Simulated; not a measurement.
# Charge state −1 of V_N in GaN (P6_3mc), part 2 of 2

Aim: the structure, spin and electronic states of V_N in GaN (P6_3mc) with charge −1. The model is a cell of 72 host atoms with 1 N taken out.

Plane-wave PAW DFT, r2SCAN and HSE06; relaxation and single points of a defect supercell at fixed charge in a uniform background.

So far. Step 3 (Single point on the relaxed structure): Under r2SCAN at the first k-point of a 2×2×2 shifted mesh, the highest filled state is spread over 12 of 71 atoms, and the lowest empty one, 1.58 eV above it, is spread over 15 of 71 atoms.

### 4. Relaxing the atoms, HSE06

Level of this step: plane-wave PAW DFT, HSE06; relaxation of all atoms of a supercell at fixed charge in a uniform background; PAW set soft_1.

A change of functional changes the forces, most of all where a carrier localises, so the structure is relaxed again under HSE06.

The sampling is now one point at (¼, ¼, ¼).

Input file qm1.hrelax/input.yaml:

```yaml
crystal:
  checkpoint: "../qm1.relax.run"
  host: checkpoint
total_charge: -1
basis:
  ecutwfc: 420
  xc_grid: 2
hamiltonian:
  xc: hse06
  pseudopotentials: { kind: paw, paw: { folder: soft_1 } }
kpoints:
  mp_grid: { grid: [1, 1, 1], shift: [0.25, 0.25, 0.25] }
scf:
  occupations: { method: fixed }
  max_iter: 80
output:
  forces: true
  charged_corrections:
    epsilon: [5.83, 5.83, 6.02]
    static_epsilon: [10.1, 10.1, 11.19]
    defect_position: [0.555556, 0.444444, 0.437947]
relax:
  f_tol: 0.03
  max_steps: 40
  escape_saddle: false
checkpoint:
  write: "../qm1.hrelax.run"
  compress: false
  write_wavefunctions: true
  write_every: 100000
```

On the command line:

```sh
$ dft run input.yaml --threads 32 --pin off --max-ram 84787MiB --backend cuda --events-out ev --progress --plain --runs-dir out --max-vram 78GiB
```

Numbers of over 12 decimals in the logs are rounded to 6 here.

Output:

```text
[...]
Warning: kpoints.mp_grid.shift: disabling space-group detection — at a shift other than 0 and half a step a hybrid functional's run that is held to the crystal's symmetry can end above its lowest state, and by default nothing tells of it, so the full k-mesh [...]
[...]
exact exchange: scf.exx.singularity resolves to wigner_seitz, which cuts the screened interaction at the faces of the exchange supercell's Wigner-Seitz cell, so that each pair interacts once, at the shortest of its separations (the periodic images that this [...]
[...]
davidson cushion auto → on  (no smearing: the cushion is to keep the highest requested band from converging to the state above it; pin scf.eigensolver.cushion to override)
[...]
Crystal: 71 atoms, lattice volume = 818.845 Å³
Basis set: ecut = 420 eV, 15995 PW (Γ), exchange–correlation on 128×128×144 points (8 copies of the dense FFT grid, shifted against one another)
[...]
Free energy (F): -149664.553662 eV
[...]
Internal energy: -149664.553662 eV  (E = F + TS)
E sigma→0 (E₀):  -149664.553662 eV
Fermi energy:    10.999627 eV
[...]
--- Forces (eV/Å), atoms counted from 1 ---
  atom   1  Ga    -0.00005626     0.00418399    -0.00441504
  atom   2  Ga     0.00166069     0.00349868    -0.00511810
  [... 4 atoms left out ...]
  [... 65 more lines of this table ...]
  max |Σ_I F_I| component: 6.58e-4 eV/Å
[...]
--- Band table (eV) ---
[...]
guard bands above this table: 36 of the run's 393 bands. The solve was not asked for them (output.publish_guard_bands: true or output.eigenvalues: true publishes all)
--- Relaxed structure (3 steps of the walk, 3 accepted, 0 SCFs on fresh bases) ---
  F+E_penalty+E_count = -149664.55366171 eV   max|allowed force component| = 1.544e-2 eV/Å
  atoms:
    - { symbol: Ga, position: [0.218027, 0.104275, 0.247323] }
    - { symbol: Ga, position: [0.117324, 0.227690, 0.498099] }
    [... 4 atoms left out ...]
  [... 65 more lines of this table ...]
```

Elapsed: 17 s, on 1 × NVIDIA GB200 with 32 threads of Arm Neoverse V2, shared host; peak memory 2.5 GiB; 72 s of CPU time.

Relaxation path:

```
step  energy less that of the first step (eV)  largest force component (eV/Å)
   1                                   0.0000                          0.1269
   2                                  -0.0017                          0.0327
   3                                  -0.0020                          0.0154
```

The largest force component ends at 0.0154 eV/Å, within the tolerance of 0.03 eV/Å. The energy fell by 0.00 eV.

Neighbours of the ideal centre at the end:

```
atom  distance (Å)
Ga26         1.766
Ga34         1.816
Ga33         1.842
Ga57         1.844
 N32         3.034
 N11         3.077
 N59         3.083
 N58         3.088
 N35         3.103
```

### 5. Levels and charges at this geometry

This run also reports how far each state near the gap is spread.

Input file qm1.hyb/input.yaml:

```yaml
crystal:
  checkpoint: "../qm1.hrelax.run"
  host: checkpoint
total_charge: -1
basis:
  ecutwfc: 420
  xc_grid: 2
hamiltonian:
  xc: hse06
  pseudopotentials: { kind: paw, paw: { folder: soft_1 } }
kpoints:
  mp_grid: { grid: [1, 1, 1], shift: [0.25, 0.25, 0.25] }
scf:
  occupations: { method: fixed }
  max_iter: 80
output:
  forces: true
  charged_corrections:
    epsilon: [5.83, 5.83, 6.02]
    static_epsilon: [10.1, 10.1, 11.19]
    defect_position: [0.555556, 0.444444, 0.437947]
  eigenvalues: true
  eigenstates: { localisation: true }
checkpoint:
  read: "../qm1.hrelax.run"
  write: "../qm1.hyb.run"
  compress: false
  write_wavefunctions: false
  write_every: 100000
```

Output:

```text
[...]
GPU FFT provider: cuFFT
GPU libraries: cuBLAS 13.8.1, cuFFT 12.4.0, cuSOLVER 12.3.2
[...]
Crystal: 71 atoms, lattice volume = 818.845 Å³
Basis set: ecut = 420 eV, 15995 PW (Γ), exchange–correlation on 128×128×144 points (8 copies of the dense FFT grid, shifted against one another)
Bands: 393, of which v1, the nominal top of the filled ones, is band 322 counted from 1 (321 counted from 0)
Symmetry: 1 space group operations
k-points: 1
[...]
Stability of the state it starts from, as read at its close in the unpolarized treatment: not read, because the functional holds exact exchange (a hybrid, or Hartree-Fock), whose exchange loop this test does not read (fock_operator)
[...]
GPU buffer pool allocated for 294912 grid points (all kernels)
GPU transforms: local potential and band sums: pruned to the plane-wave sphere, on 64×64×72
[...]
Exchange kernel: α = 0.2500, screened, ω = 0.2079 Å⁻¹, Wigner–Seitz truncation, v(0) = 874.4011 eV·Å³, q-mesh 1×1×1, nearest image of the exchange supercell L = 9.55 Å, pair-density grid 45×45×48, without the augmentation charges, whose exchange is taken in [...]
Frozen-core exchange: fock
[...]
SCF iter   2: F=-149664.553662 eV  HF=-149664.553662 eV  |Δ(HF+E_count)|=   8.59e-9  Δρ=1.28e-6  dr2=1.88e-8  Hψ=1044
SCF 1 converged in 2 iterations: F = -149664.553662 eV  dr2 = 1.88e-8
  Residual-converged pass: ⟨swp⟩=2.0  Hψ=794  notcnv=0  max |occ|·‖R‖ = 3.8e-6 eV (tolerance 6.7e-6 eV)  dr2=1.89e-8  dr2_onsite=3.35e-9  max |Δocc| = 0.0e0
[...]
hybrid outer 1: dexx = +2.391e-9 eV, tail = 4.53e-8 eV
[...]
SCF 2 converged in 4 iterations: F = -149664.553662 eV  dr2 = 4.40e-10
[...]
Free energy (F): -149664.553662 eV
[...]
Internal energy: -149664.553662 eV  (E = F + TS)
E sigma→0 (E₀):  -149664.553662 eV
Fermi energy:    10.999654 eV
[...]
--- Forces (eV/Å), atoms counted from 1 ---
  atom   1  Ga     0.00010808     0.00452722    -0.00417820
  atom   2  Ga     0.00177492     0.00353099    -0.00518740
  [... 4 atoms left out ...]
  [... 65 more lines of this table ...]
  max |Σ_I F_I| component: 6.91e-5 eV/Å
[...]
--- Band table (eV) ---
[...]
```

The job ended after 6.6 s (1 × NVIDIA GB200 with 32 threads; peak memory 2.3 GiB; 36 s of CPU time).

Under HSE06 at one point at (¼, ¼, ¼), the highest filled state is spread over 11 of 71 atoms, and the lowest empty one, 2.07 eV above it, is spread over 16 of 71 atoms.

From the caveats of place-levels on the HSE06 run of this state at one point at (¼, ¼, ¼), each cut to its opening words:

- charge −1: how wide its charge is, is not read beside other atoms or cores, and a band state would take no correction
- charge −1: its displacements don't fall off away from the defect: farther atoms stand 0.031 Å off the host's places

### 6. Summary of results

```yaml
charge: −1
total_moment: none, the run has no spin polarisation
energy_gained_in_the_first_finished_relaxation_of_this_state_as_set_up: 2.83 eV, from the randomly displaced start
largest_displacement_from_the_ideal_sites_hse06: 0.30 Å, counted against the far atoms
atoms_nearest_to_the_centre_hse06: Ga 1.77, Ga 1.82, Ga 1.84, Ga 1.84, N 3.03, N 3.08, N 3.08, N 3.09, N 3.10 Å
correction_by_place_levels_image_charge_and_alignment_hse06: 0.29 eV
highest_filled_state_at_the_first_k_point_r2scan_2x2x2_shifted_mesh: spread over 12 of 71 atoms
lowest_empty_state_at_the_first_k_point_r2scan_2x2x2_shifted_mesh: 1.58 eV above it, spread over 15 of 71 atoms
highest_filled_state_at_the_first_k_point_hse06_one_point_at: spread over 11 of 71 atoms
lowest_empty_state_at_the_first_k_point_hse06_one_point_at: 2.07 eV above it, spread over 16 of 71 atoms
```

At charge −1 the cell relaxes by 2.83 eV from its start (a figure that depends in part on that start) in its first finished relaxation; after the last one (HSE06) atoms stand up to 0.30 Å from the ideal sites; at the first k-point (r2SCAN, 2×2×2 shifted mesh) the highest filled state is spread over 12 of 71 atoms and the lowest empty one lies 1.58 eV above it. place-levels (HSE06) holds charge −1 at 0 μB, and puts (0/−1) at 3.13 eV above the valence top, with a gap of 3.20 eV. The energy fell by 2.826 eV from the randomly displaced start; against the sites as typed, Ga26 ends farthest off, by 0.30 Å, once the mean shift is taken out. Under r2SCAN at a 2×2×2 shifted mesh the largest force component on this structure is 0.14 eV/Å, so it isn't at rest in these settings. Under HSE06, first to last step the energy falls by 0.002 eV; the largest move, 0.009 Å, is that of Ga26. Limits (HSE06 results): one k-point off the zone centre stands for the whole zone.

[Logs are printed without paths, hosts, clocks, repeated set-up lines and the standing remarks that a program may print on its own settings, such as how far it seeks lower states.]

[Hosts, paths, dates, database ids (printed as entryN), source tags and the programs' standing remarks are cut or masked in the printed files.]

[A defect's name tells the site on which it was built; relaxed atoms can leave that site.]

[For some hosts the program warned that the k-mesh of the response run may be too coarse for force constants and the static dielectric constant; such warnings are not shown here.]
